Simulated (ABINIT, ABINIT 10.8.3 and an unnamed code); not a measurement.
**Do two plane-wave codes agree on CsI (Pm-3m)?**

Wanted: a cross-check of GW on CsI (Pm-3m) between programs and kinds of potentials.

Method: PBE and many-body steps on it, plane waves, in ABINIT 10.8.3 and the unnamed code.

### Step 1. Starting point

Symmetry: Pm-3m, No. 221, cubic system. Conventional cell: a = 4.567 Å, b = 4.567 Å, c = 4.567 Å, α = 90.00°, β = 90.00°, γ = 90.00°. Nearest to Cs lie 8 I at 3.95 Å. Nearest to I lie 8 Cs at 3.95 Å. Farther neighbours and most contacts between anions are not listed.

The cell and positions come from the Crystallography Open Database and are kept as given unless a step says otherwise. Spin-orbit coupling is left out unless a step names it.

### Step 2. Empty states on the mesh, 4×4×4 mesh, 578 bands

This step: ABINIT 10.8.3; DFT, PBE, plane waves, norm-conserving pseudopotentials.

The sums over transitions need many empty states on a uniform mesh; this step solves for them.

The input, run.abi:

```
acell 3*1.0 Angstrom
rprim 
  4.566700000000 0.000000000000 0.000000000000
  0.000000000000 4.566700000000 0.000000000000
  0.000000000000 0.000000000000 4.566700000000
ntypat 2
znucl 55 53
natom 2
typat 1 2
xred 
  0.000000000000 0.000000000000 0.000000000000
  0.500000000000 0.500000000000 0.500000000000
pp_dirpath "pseudos"
pseudos "Cs.upf, I.upf"
ecut 31
ngkpt 4 4 4
nshiftk 1
shiftk 0 0 0
kptopt 1
chksymbreak 0
iscf -2
irdden 1
istwfk *1
nband 578
nbdbuf 52
tolwfr 1e-09
nstep 60
prtvol 0
indata_prefix "in"
outdata_prefix "out"
tmpdata_prefix "tmp"
```

Launch:

```
$ OMP_NUM_THREADS=1 mpirun -n 4 abinit run.abi > log
```

Numbers of over 12 decimals in the logs are rounded to 6 here.

Log:

```text
.Version 10.8.3 of ABINIT. v10.8.2 released Aug 2026.

 Symmetries : space group Pm -3 m (#221); Bravais cP (primitive cubic)
[... echo of the input left out ...]
== DATASET  1 ==================================================================
-   mpi_nproc: 4, omp_nthreads: 1 (-1 if OMP is not activated)

--- !DatasetInfo
iteration_state: {dtset: 1, }
dimensions: {natom: 2, nkpt: 10, mband: 578, nsppol: 1, nspinor: 1, nspden: 1, mpw: 5400, }
cutoff_energies: {ecut:  31.0, pawecutdg:  -1.0, }
[...]
6.66488    6.66488    6.68612    6.68612    6.68616    6.72600    6.74883    6.74923
   6.75013    6.75650    6.75697    6.75849    6.75982    6.76420    6.77523    6.77687
   6.77807    6.78711
 prteigrs : prtvol=0 or 1, do not print more k-points.

== END DATASET(S) ==============================================================
================================================================================

 -outvars: echo values of variables after computation  --------
            nband         578
             nkpt          10
          spgroup         221
 [... the other variables as echoed above ...]

 Calculation completed.
```

It took 14 min on 4 MPI ranks of Arm Neoverse V1, shared host; peak memory 0.8 GiB; 58 min of CPU time.

This step gave:

* gap: 3.883 eV
* k of the valence top: 0.5, 0.5, 0
* k of the conduction bottom: 0, 0, 0
* least direct gap: 3.969 eV
* k points computed: 10
* lowest point of the top converged band, above the valence top: 170.3732 eV

On this mesh the gap is 3.883 eV.

The density comes from a self-consistent run that is not shown.

### Step 3. Screening, 4×4×4 mesh, 219 bands, screening to 212.2 eV

The RPA dielectric matrix is built and inverted for each q.

This step: RPA screening on PBE, plane waves, norm-conserving pseudopotentials.

run.abi, as its differences from that of step 2:

```diff
@@ -20,10 +20,11 @@
 chksymbreak 0
-iscf -2
-irdden 1
 istwfk *1
-nband 578
-nbdbuf 52
-tolwfr 1e-09
-nstep 60
-prtvol 0
+occopt 1
+irdwfk 1
+optdriver 3
+nband 219
+ecuteps 7.8
+inclvkb 2
+awtr 1
+symchi 1
 indata_prefix "in"
```

Log:

```text
.Version 10.8.3 of ABINIT. v10.8.2 released Aug 2026.

 Symmetries : space group Pm -3 m (#221); Bravais cP (primitive cubic)
[... echo of the input left out ...]
== DATASET  1 ==================================================================
-   mpi_nproc: 4, omp_nthreads: 1 (-1 if OMP is not activated)

--- !DatasetInfo
iteration_state: {dtset: 1, }
dimensions: {natom: 2, nkpt: 10, mband: 219, nsppol: 1, nspinor: 1, nspden: 1, mpw: 5400, }
cutoff_energies: {ecut:  31.0, pawecutdg:  -1.0, }
electrons: {nelect:   1.60000000E+01, charge:   0.00000000E+00, occopt:   1.00000000E+00, tsmear:   1.00000000E-02, }

 SCREENING: Calculation of the susceptibility and dielectric matrices

 Based on a program developped by R.W. Godby, V. Olevano, G. Onida, and L. Reining.
 Incorporated in ABINIT by V. Olevano, G.-M. Rignanese, and M. Torrent.
.Using double precision arithmetic ; gwpc =  8

[... cell and pseudopotentials left out ...]
--------------------------------------------------------------------------------

 ==== K-mesh for the wavefunctions ====
 Number of points in the irreducible wedge :    10
[... list of points left out ...]
 Together with 48 symmetry operations and time-reversal symmetry
 yields    64 points in the full Brillouin Zone.

 ==== Q-mesh for the screening function ====
 Number of points in the irreducible wedge :    10
[... list of points left out ...]
 Together with 48 symmetry operations and time-reversal symmetry
 yields    64 points in the full Brillouin Zone.

 setmesh: FFT mesh size selected  =    36x   36x   36
          total number of points  =        46656

 vcoul_init : cutoff-mode = AUXILIARY_FUNCTION
 q-points for optical limit:   1
     1)      0.000010    0.000020    0.000030

- screening: taking advantage of time-reversal symmetry
- Maximum band index for partially occupied states nbvw = 8
- Remaining bands to be divided among processors   nbcw = 211
- Number of bands treated by each node ~52

 Number of electrons calculated from density =   16.0000; Expected =   16.0000
 average of density, n =  0.024895
 r_s =    2.1245
 omega_plasma =   15.2200 [eV]

 calculating chi0 at frequencies [eV] :
  1    0.000000E+00    0.000000E+00
  2    0.000000E+00    1.521996E+01

--------------------------------------------------------------------------------
  q-point number  1        q = ( 0.000000, 0.000000, 0.000000) [r.l.u.]
--------------------------------------------------------------------------------
[... chi0 elements left out ...]
 For q-point:  0.000010 0.000020 0.000030
  dielectric constant =   3.1232
  dielectric constant without local fields =   3.8027

  Average fulfillment of the sum rule on Im[epsilon] for q-point    1 :     98.23  [%]
[... wings left out ...]
  q-point number  2        q = ( 0.250000, 0.000000, 0.000000) [r.l.u.]
--------------------------------------------------------------------------------
[... chi0 elements left out ...]
  Average fulfillment of the sum rule on Im[epsilon] for q-point    2 :    106.32  [%]

 [... 8 further q-points ...]
```

It took 4 min on 4 MPI ranks; peak memory 2.5 GiB; 16 min of CPU time.

This step gave:

```
ε∞ with local fields, on this mesh, along the program's q direction : 3.123
the same without local fields                                       : 3.803
plasma frequency                                                    : 15.22 eV
plane waves in the screening matrix                                 : 691
```

Local fields lower ε∞ by 18 %.

### Step 4. ABINIT, norm-conserving, Godby-Needs plasmon pole

The self-energy is evaluated for the states that the input lists, and the levels follow from it, in one-shot runs by the linearised quasiparticle equation.

This step: G0W0 on PBE, plane waves, norm-conserving pseudopotentials.

run.abi, as its differences from that of step 3:

```diff
@@ -23,8 +23,17 @@
 irdwfk 1
-optdriver 3
+optdriver 4
 nband 219
+gwcalctyp 0
+ecutsigx 31
+symsigma 1
+nkptgw 2
+kptgw 
+  0.5000000000 0.5000000000 0.0000000000
+  0.0000000000 0.0000000000 0.0000000000
+bdgw 
+  6 10
+  6 11
 ecuteps 7.8
-inclvkb 2
-awtr 1
-symchi 1
+irdscr 1
+ppmodel 1
 indata_prefix "in"
```

Log:

```text
.Version 10.8.3 of ABINIT. v10.8.2 released Aug 2026.

 Symmetries : space group Pm -3 m (#221); Bravais cP (primitive cubic)
[... echo of the input left out ...]
== DATASET  1 ==================================================================
-   mpi_nproc: 4, omp_nthreads: 1 (-1 if OMP is not activated)

--- !DatasetInfo
iteration_state: {dtset: 1, }
dimensions: {natom: 2, nkpt: 10, mband: 219, nsppol: 1, nspinor: 1, nspden: 1, mpw: 5400, }
cutoff_energies: {ecut:  31.0, pawecutdg:  -1.0, }
electrons: {nelect:   1.60000000E+01, charge:   0.00000000E+00, occopt:   1.00000000E+00, tsmear:   1.00000000E-02, }

 SIGMA: Calculation of the GW corrections

 Based on a program developped by R.W. Godby, V. Olevano, G. Onida, and L. Reining.
 Incorporated in ABINIT by V. Olevano, G.-M. Rignanese, and M. Torrent.
.Using double precision arithmetic ; gwpc =  8

[... cell and pseudopotentials left out ...]
--------------------------------------------------------------------------------

 ==== K-mesh for the wavefunctions ====
 Number of points in the irreducible wedge :    10
[... list of points left out ...]
 Together with 48 symmetry operations and time-reversal symmetry
 yields    64 points in the full Brillouin Zone.

 ==== Q-mesh for screening function ====
 Number of points in the irreducible wedge :    10
[... list of points left out ...]
 Together with 48 symmetry operations and time-reversal symmetry
 yields    64 points in the full Brillouin Zone.

 vcoul_init : cutoff-mode = AUXILIARY_FUNCTION
 q-points for optical limit:   1
     1)      0.000010    0.000020    0.000030
 setmesh: FFT mesh size selected  =    45x   45x   45
          total number of points  =        91125

 Number of electrons calculated from density =   16.0000; Expected =   16.0000
 average of density, n =  0.024895
 r_s =    2.1245
 omega_plasma =   15.2200 [eV]

 === KS Band Gaps ===
  >>>> For spin  1
   Minimum direct gap =   3.9685 [eV], located at k-point      :   0.0000  0.0000  0.0000
   Fundamental gap    =   3.8826 [eV], Top of valence bands at :   0.5000  0.5000  0.0000
                                       Bottom of conduction at :   0.0000  0.0000  0.0000
 SIGMA fundamental parameters:
 PLASMON POLE MODEL  1
 number of plane-waves for SigmaX                 5257
 number of plane-waves for SigmaC and W            691
 number of plane-waves for wavefunctions          5257
 number of bands                                   219
 number of independent spin polarizations            1
 number of spinorial components                      1
 number of k-points in IBZ                          10
 number of q-points in IBZ                          10
 number of symmetry operations                      48
 number of k-points in BZ                           64
 number of q-points in BZ                           64
 number of frequencies for dSigma/dE                 9
 frequency step for dSigma/dE [eV]                0.25
 number of omega for Sigma on real axis              0
 max omega for Sigma on real axis  [eV]           0.00
 zcut for avoiding poles [eV]                     0.10

 EPSILON^-1 parameters (SCR file):
 dimension of the eps^-1 matrix on file            691
 dimension of the eps^-1 matrix used               691
 number of plane-waves for wavefunctions          5257
 number of bands                                   219
 number of q-points in IBZ                          10
 number of frequencies                               2
 number of real frequencies                          1
 number of imag frequencies                          1

 matrix elements of self-energy operator (all in [eV])

 Perturbative Calculation

--- !SelfEnergy_ee
iteration_state: {dtset: 1, }
kpoint     : [   0.500,    0.500,    0.000, ]
spin       : 1
KS_gap     :    4.255
QP_gap     :    6.080
Delta_QP_KS:    1.825
data: !SigmaeeData |
     Band     E0 <VxcDFT>   SigX SigC(E0)      Z dSigC/dE  Sig(E)    E-E0       E
        6   0.521 -10.693 -14.016   1.471   0.796  -0.256 -12.167  -1.475  -0.954
        7   0.521 -10.693 -14.016   1.471   0.796  -0.256 -12.167  -1.475  -0.954
        8   1.377 -11.175 -14.175   1.299   0.800  -0.249 -12.536  -1.361   0.016
        9   5.632  -6.875  -3.183  -3.141   0.841  -0.189  -6.411   0.464   6.095
       10   6.310  -7.494  -3.617  -3.178   0.838  -0.193  -6.909   0.586   6.896

--- !SelfEnergy_ee
iteration_state: {dtset: 1, }
kpoint     : [   0.000,    0.000,    0.000, ]
spin       : 1
KS_gap     :    3.968
QP_gap     :    5.769
Delta_QP_KS:    1.801
data: !SigmaeeData |
     Band     E0 <VxcDFT>   SigX SigC(E0)      Z dSigC/dE  Sig(E)    E-E0       E
        6   1.291 -11.162 -14.184   1.307   0.801  -0.249 -12.535  -1.373  -0.083
        7   1.291 -11.162 -14.184   1.307   0.801  -0.249 -12.535  -1.373  -0.083
        8   1.291 -11.162 -14.184   1.307   0.801  -0.249 -12.535  -1.373  -0.083
        9   5.259  -6.867  -3.168  -3.193   0.844  -0.185  -6.440   0.427   5.687
       10   5.570  -6.929  -3.251  -3.095   0.840  -0.191  -6.439   0.490   6.060
       11   5.570  -6.929  -3.251  -3.095   0.840  -0.191  -6.439   0.490   6.060

== END DATASET(S) ==============================================================
================================================================================

 -outvars: echo values of variables after computation  --------
           etotal      0.0000000000E+00
            nband         219
             nkpt          10
          spgroup         221
 [... the other variables as echoed above ...]

 Calculation completed.
```

It took 3 min on 4 MPI ranks; peak memory 3.4 GiB; 12 min of CPU time.

Numbers from this step:

* G0W0 gap on the points computed: 5.671 eV
* starting gap on the mesh: 3.883 eV
* k of the valence top: 0.5, 0.5, 0
* k of the conduction bottom: 0, 0, 0
* Z at the valence top: 0.8
* Z at the conduction bottom: 0.844
* least direct G0W0 gap on the computed points: 5.770 eV

The gap on the mesh goes from 3.88 eV to 5.67 eV, a correction of +1.79 eV.

### Step 5. Screening, 4×4×4 mesh, 219 bands, screening to 212.2 eV

This step: RPA screening on PBE, plane waves, norm-conserving pseudopotentials.

run.abi, as its differences from that of step 4:

```diff
@@ -23,17 +23,14 @@
 irdwfk 1
-optdriver 4
+optdriver 3
 nband 219
-gwcalctyp 0
-ecutsigx 31
-symsigma 1
-nkptgw 2
-kptgw 
-  0.5000000000 0.5000000000 0.0000000000
-  0.0000000000 0.0000000000 0.0000000000
-bdgw 
-  6 10
-  6 11
 ecuteps 7.8
-irdscr 1
-ppmodel 1
+inclvkb 2
+awtr 1
+symchi 1
+gwcalctyp 2
+nfreqre 16
+freqremax 40 eV
+nfreqim 8
+spmeth 1
+nomegasf 120
 indata_prefix "in"
```

Log:

```text
.Version 10.8.3 of ABINIT. v10.8.2 released Aug 2026.

 Symmetries : space group Pm -3 m (#221); Bravais cP (primitive cubic)
[... echo of the input left out ...]
== DATASET  1 ==================================================================
-   mpi_nproc: 4, omp_nthreads: 1 (-1 if OMP is not activated)

--- !DatasetInfo
iteration_state: {dtset: 1, }
dimensions: {natom: 2, nkpt: 10, mband: 219, nsppol: 1, nspinor: 1, nspden: 1, mpw: 5400, }
cutoff_energies: {ecut:  31.0, pawecutdg:  -1.0, }
electrons: {nelect:   1.60000000E+01, charge:   0.00000000E+00, occopt:   1.00000000E+00, tsmear:   1.00000000E-02, }

 SCREENING: Calculation of the susceptibility and dielectric matrices

 Based on a program developped by R.W. Godby, V. Olevano, G. Onida, and L. Reining.
 Incorporated in ABINIT by V. Olevano, G.-M. Rignanese, and M. Torrent.
.Using double precision arithmetic ; gwpc =  8

[... cell and pseudopotentials left out ...]
--------------------------------------------------------------------------------

 ==== K-mesh for the wavefunctions ====
 Number of points in the irreducible wedge :    10
[... list of points left out ...]
 Together with 48 symmetry operations and time-reversal symmetry
 yields    64 points in the full Brillouin Zone.

 ==== Q-mesh for the screening function ====
 Number of points in the irreducible wedge :    10
[... list of points left out ...]
 Together with 48 symmetry operations and time-reversal symmetry
 yields    64 points in the full Brillouin Zone.

 setmesh: FFT mesh size selected  =    36x   36x   36
          total number of points  =        46656

 vcoul_init : cutoff-mode = AUXILIARY_FUNCTION
 q-points for optical limit:   1
     1)      0.000010    0.000020    0.000030

- screening: taking advantage of time-reversal symmetry
- Maximum band index for partially occupied states nbvw = 8
- Remaining bands to be divided among processors   nbcw = 211
- Number of bands treated by each node ~52

 Number of electrons calculated from density =   16.0000; Expected =   16.0000
 average of density, n =  0.024895
 r_s =    2.1245
 omega_plasma =   15.2200 [eV]

 calculating chi0 at frequencies [eV] :
  1    0.000000E+00    0.000000E+00
  2    2.666667E+00    0.000000E+00
  3    5.333333E+00    0.000000E+00
[...]
23    0.000000E+00    3.876259E+01
 24    0.000000E+00    5.457815E+01

--------------------------------------------------------------------------------
  q-point number  1        q = ( 0.000000, 0.000000, 0.000000) [r.l.u.]
--------------------------------------------------------------------------------
[... chi0 elements left out ...]
  [... further frequencies ...]

 No. of calculated frequencies >  15, stop printing
 For q-point:  0.000010 0.000020 0.000030
  dielectric constant =   3.1401
  dielectric constant without local fields =   3.8250

  Average fulfillment of the sum rule on Im[epsilon] for q-point    1 :     98.23  [%]
[... wings left out ...]
  q-point number  2        q = ( 0.250000, 0.000000, 0.000000) [r.l.u.]
--------------------------------------------------------------------------------
[... chi0 elements left out ...]
  [... further frequencies ...]

 No. of calculated frequencies >  15, stop printing
  Average fulfillment of the sum rule on Im[epsilon] for q-point    2 :    106.32  [%]

 [... 8 further q-points ...]
```

Run time: 11 min. Hardware: 4 MPI ranks; peak memory 4.5 GiB.

This step gave:

```
ε∞ with local fields, on this mesh, along the program's q direction : 3.140
the same without local fields                                       : 3.825
plasma frequency                                                    : 15.22 eV
plane waves in the screening matrix                                 : 691
```

(Continued in part 2 of 2.)

[Paths, hosts, dates, memory and timing lines, banners, echoed tables and standing remarks are left out of the program output.]

[Logs are printed without paths, hosts, clocks, repeated set-up lines and the standing remarks that a program may print on its own settings, such as how far it seeks lower states.]

[Runs of the session that timed out or met a known fault of the program may be left out.]

[Hosts, paths, dates, database ids (printed as entryN), source tags and the programs' standing remarks are cut or masked in the printed files.]

[G0W0 gaps are taken among the corrected bands and points alone; a level outside them can change the order at an edge.]

[Where the unnamed code stands beside ABINIT at settings called matched, ABINIT's density can come from a denser mesh and the files from another edition; pairs whose starting gaps differed by over 0.03 eV were left out, so agreement reads better than it is.]
